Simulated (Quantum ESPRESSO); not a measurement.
# PbF2 (Fluorocronite): converging a phonon run, part 4 of 4

Which settings are enough for the phonons of PbF2 (Fluorocronite)?

Quantum ESPRESSO 7.5; DFT LDA, scalar-relativistic, plane waves, PseudoDojo norm-conserving pseudopotentials.

So far. Step 7 (The LO-TO splitting (1 0 0)): The field moves one mode, from 131 to 334 cm⁻¹; the others stay. Step 16 (Linear response at Γ, k mesh 8×8×8): The highest optical mode without the LO-TO term lies at 261.8 cm⁻¹, +0.0 from the run before, and the lowest at 131.3 cm⁻¹. The relaxed cell has a = 5.811 Å (conventional setting).

The database entry behind the starting cell differs from later determinations by our own check (0.1 to 0.3 % short, probably kX units), so it need not match the best structure at ambient conditions.

## Step 17: Self-consistent run for the response, k mesh 12×12×12

Contents of scf.in:

```
&control
   calculation = 'scf'
   prefix = 'x'
   outdir = './tmp'
   pseudo_dir = './pseudo'
   tprnfor = .true.
   tstress = .true.
/
&system
   ibrav = 2
   celldm(1) = 10.98130646
   nat = 3
   ntyp = 2
   ecutwfc = 84.0
   occupations = 'fixed'
   nbnd = 16
/
&electrons
   conv_thr = 1.0d-12
   mixing_beta = 0.7
   electron_maxstep = 100
/
ATOMIC_SPECIES
 Pb    207.2000  Pb.upf
 F      18.9984  F.upf
ATOMIC_POSITIONS crystal
 Pb     0.000000000   0.000000000   0.000000000
 F      0.750000000   0.750000000   0.750000000
 F      0.250000000   0.250000000   0.250000000
K_POINTS automatic
 12 12 12 0 0 0
```

Launch:

```
OMP_NUM_THREADS=1 mpirun -n 4 pw.x -nk 4 -in scf.in > scf.out
```

The program printed:

```text
[banners, grids, parts of the stress and lines that vanish by symmetry left out]
[banner, memory and clock lines left out]
Program PWSCF v.7.5

[...]
kinetic-energy cutoff     =      84.0000  Ry
     charge density cutoff     =     336.0000  Ry
     scf convergence threshold =      1.0E-12
[...]
Exchange-correlation= SLA  PW   NOGX NOGC
                           (   1   4   0   0   0   0   0)
[...]
48 Sym. Ops., with inversion, found
[...]
number of k points=    72
[...]
End of self-consistent calculation
[...]
highest occupied, lowest unoccupied level (ev):     5.7715   10.0244
!    total energy              =    -239.00146686 Ry
[...]
convergence has been achieved in  16 iterations
[...]
atom    1 type  1   force =     0.00000000    0.00000000    0.00000000
     atom    2 type  2   force =     0.00000000    0.00000000    0.00000000
     atom    3 type  2   force =     0.00000000    0.00000000    0.00000000
     Total force =     0.000000     Total SCF correction =     0.000000
[...]
total   stress  (Ry/bohr**3)                   (kbar)     P=       -0.06
[...]
XML data file, charge density, pseudopotentials, collected wavefunctions
```

Wall time 35 s (4 MPI ranks of Arm Neoverse V1, shared host); 2.3 min of CPU time.

## Step 18: Zone-centre response, k mesh 12×12×12

It starts from a fresh copy of the ground state of step 17.

Contents of ph.in:

```
phonons
&inputph
   prefix = 'x'
   outdir = './tmp'
   fildyn = 's.dyn'
   tr2_ph = 1.0d-18
   epsil = .true.
/
0.000000000000 0.000000000000 0.000000000000
```

Launch:

```
OMP_NUM_THREADS=1 mpirun -n 4 ph.x -nk 4 -in ph.in > ph.out
```

The program printed:

```text
[banners, grids, parts of the stress and lines that vanish by symmetry left out]
[banner, memory and clock lines left out]
Program PHONON v.7.5

[...]
Exchange-correlation= PW
                           (   1   4   0   0   0   0   0)
[...]
kinetic-energy cut-off    =      84.0000  Ry
     charge density cut-off    =     336.0000  Ry
     convergence threshold     =      1.0E-18
[...]
Exchange-correlation= PW
                           (   1   4   0   0   0   0   0)
[...]
q = (   0.0000000   0.0000000   0.0000000 )
     49 Sym.Ops. (with q -> -q+G )
     G cutoff = 1026.3313  (  34333 G-vectors)     FFT grid: ( 45, 45, 45)
     number of k points=    72
[...]
Mode symmetry, O_h (m-3m)  point group:
[...]
Dielectric constant
[...]
End of electric fields calculation
          Dielectric constant in cartesian axis
          (       3.444202417      -0.000000000      -0.000000000 )
[...]
Effective charges Sum: Mean:        0.00025
[...]
Effective charges (d Force / dE) in cartesian axis with asr applied:
           atom    1  Pb    Mean Z*:        3.22624
[...]
atom    2  F     Mean Z*:       -1.61312
[...]
atom    3  F     Mean Z*:       -1.61312
[...]
q = (    0.000000000   0.000000000   0.000000000 )
[...]
freq (    1) =      -0.015350 [THz] =      -0.512011 [cm-1]
     freq (    2) =      -0.015350 [THz] =      -0.512011 [cm-1]
     freq (    3) =      -0.015350 [THz] =      -0.512011 [cm-1]
     freq (    4) =       3.936739 [THz] =     131.315483 [cm-1]
     freq (    5) =       3.936739 [THz] =     131.315483 [cm-1]
     freq (    6) =       3.936739 [THz] =     131.315483 [cm-1]
     freq (    7) =       7.849216 [THz] =     261.821648 [cm-1]
     freq (    8) =       7.849216 [THz] =     261.821648 [cm-1]
     freq (    9) =       7.849216 [THz] =     261.821648 [cm-1]
[...]
Mode symmetry, O_h (m-3m)  point group:
     freq (   1-   3) =         -0.5  [cm-1]   --> T_1u G_15  G_4- I
     freq (   4-   6) =        131.3  [cm-1]   --> T_1u G_15  G_4- I
     freq (   7-   9) =        261.8  [cm-1]   --> T_2g G_25' G_5+ R
```

It took 15 min on 4 MPI ranks.

The highest optical mode without the LO-TO term lies at 261.8 cm⁻¹, +0.0 from the run before, and the lowest at 131.3 cm⁻¹.

## Step 19: The series together: k divisions

No sum rule. Series, by row:

| k divisions (longest) | mode 1 (cm⁻¹) | mode 2 (cm⁻¹) | mode 3 (cm⁻¹) | mode 4 (cm⁻¹) | mode 5 (cm⁻¹) | mode 6 (cm⁻¹) | mode 7 (cm⁻¹) | mode 8 (cm⁻¹) | mode 9 (cm⁻¹) | mean ε∞ | pressure (GPa) | CPU time (s) |
| --- | --- | --- | --- | --- | --- | --- | --- | --- | --- | --- | --- | --- |
| 2 | -1.16 | -1.16 | -1.16 | 108.8 | 108.8 | 108.8 | 272.6 | 272.6 | 272.6 | 3.877 | 0.51 | 236.4 |
| 3 | -0.66 | -0.66 | -0.66 | 130.4 | 130.4 | 130.4 | 260.2 | 260.2 | 260.2 | 3.429 | 0 | 237.2 |
| 4 | -1.21 | -1.21 | -1.21 | 131.2 | 131.2 | 131.2 | 261.9 | 261.9 | 261.9 | 3.451 | 0 | 444.4 |
| 6 | -0.97 | -0.97 | -0.97 | 131.3 | 131.3 | 131.3 | 261.8 | 261.8 | 261.8 | 3.444 | -0.01 | 831.3 |
| 8 | -0.71 | -0.71 | -0.71 | 131.3 | 131.3 | 131.3 | 261.8 | 261.8 | 261.8 | 3.444 | -0.01 | 1535 |
| 12 | -0.51 | -0.51 | -0.51 | 131.3 | 131.3 | 131.3 | 261.8 | 261.8 | 261.8 | 3.444 | -0.01 | 3660 |

Shifts of the modes along the series. The frequency less that of the tightest run by k divisions:

| k divisions | optical mode 1 (cm⁻¹) | optical mode 4 (cm⁻¹) |
| --- | --- | --- |
| 2.00 | -22.5 | 10.8 |
| 3.00 | -0.91 | -1.61 |
| 4.00 | -0.17 | 0.08 |
| 6.00 | -0.06 | -0.03 |
| 8.00 | -0.04 | -0.02 |
| 12.00 | 0 | 0 |

The optical modes lie up to 22.5 cm⁻¹ from the reference run of the series, and 0.04 cm⁻¹ in the run next to it. These are the frequencies of ph.x before the sum rule.

## Step 20: Outcome

```yaml
space_group_after_relaxation: Fm-3m
volume_per_atom: 16.4 Å³
gap_on_the_k_mesh: 4.25 eV
highest_optical_zone_centre_mode_no_lo_to_term: 261.8 cm⁻¹
lowest_optical_zone_centre_mode: 131.3 cm⁻¹
highest_mode_moved_by_the_lo_to_term: 334.1 cm⁻¹
mean_high_frequency_dielectric_constant: 3.44
largest_born_charge_in_size_third_of_the_trace: 3.23 e
mean_static_dielectric_constant: 22.3
imaginary_optical_modes_at_the_zone_centre_no_q_mesh_in_this_session: none
shift_between_the_two_tightest_values_of_k_divisions: 0.040 cm⁻¹
```

What this shows: The step to the tightest k divisions moves no mode (acoustic ones at Γ apart) by more than 0.05 cm⁻¹, and from k divisions 4 on these modes hold within 1 cm⁻¹ of the tightest run. Over the series in k divisions the highest listed mode runs from 260.2 to 272.6 cm⁻¹ and the CPU time spans a factor of 15. At the LDA level the optical modes of PbF2 (Fluorocronite) at the zone centre (no LO-TO term) run from 131 to 262 cm⁻¹. Along the directions run, the highest mode that the macroscopic field moves lies at 334 cm⁻¹. Lattice motion raises the mean dielectric constant from 3.444 to 22.31. The Born charge of Pb is 3.227 e against a formal charge of +2: displacements drive charge along the bonds, a mark of mixed ionic and covalent bonding and of large LO-TO splittings. Of the 6 optical modes, 3 are infrared active alone and 3 are Raman active alone; inversion symmetry keeps the two sets apart. These are harmonic frequencies at zero temperature: anharmonic shifts and linewidths and thermal expansion are left out. Spin-orbit coupling is left out, which can matter for the heavy elements here.

[Host names and launcher messages were left out of these logs when they were recorded.]

[Logs are printed without paths, hosts, clocks, repeated set-up lines and the standing remarks that a program may print on its own settings, such as how far it seeks lower states.]

[Hosts, paths, dates, database ids (printed as entryN), source tags and the programs' standing remarks are cut or masked in the printed files.]
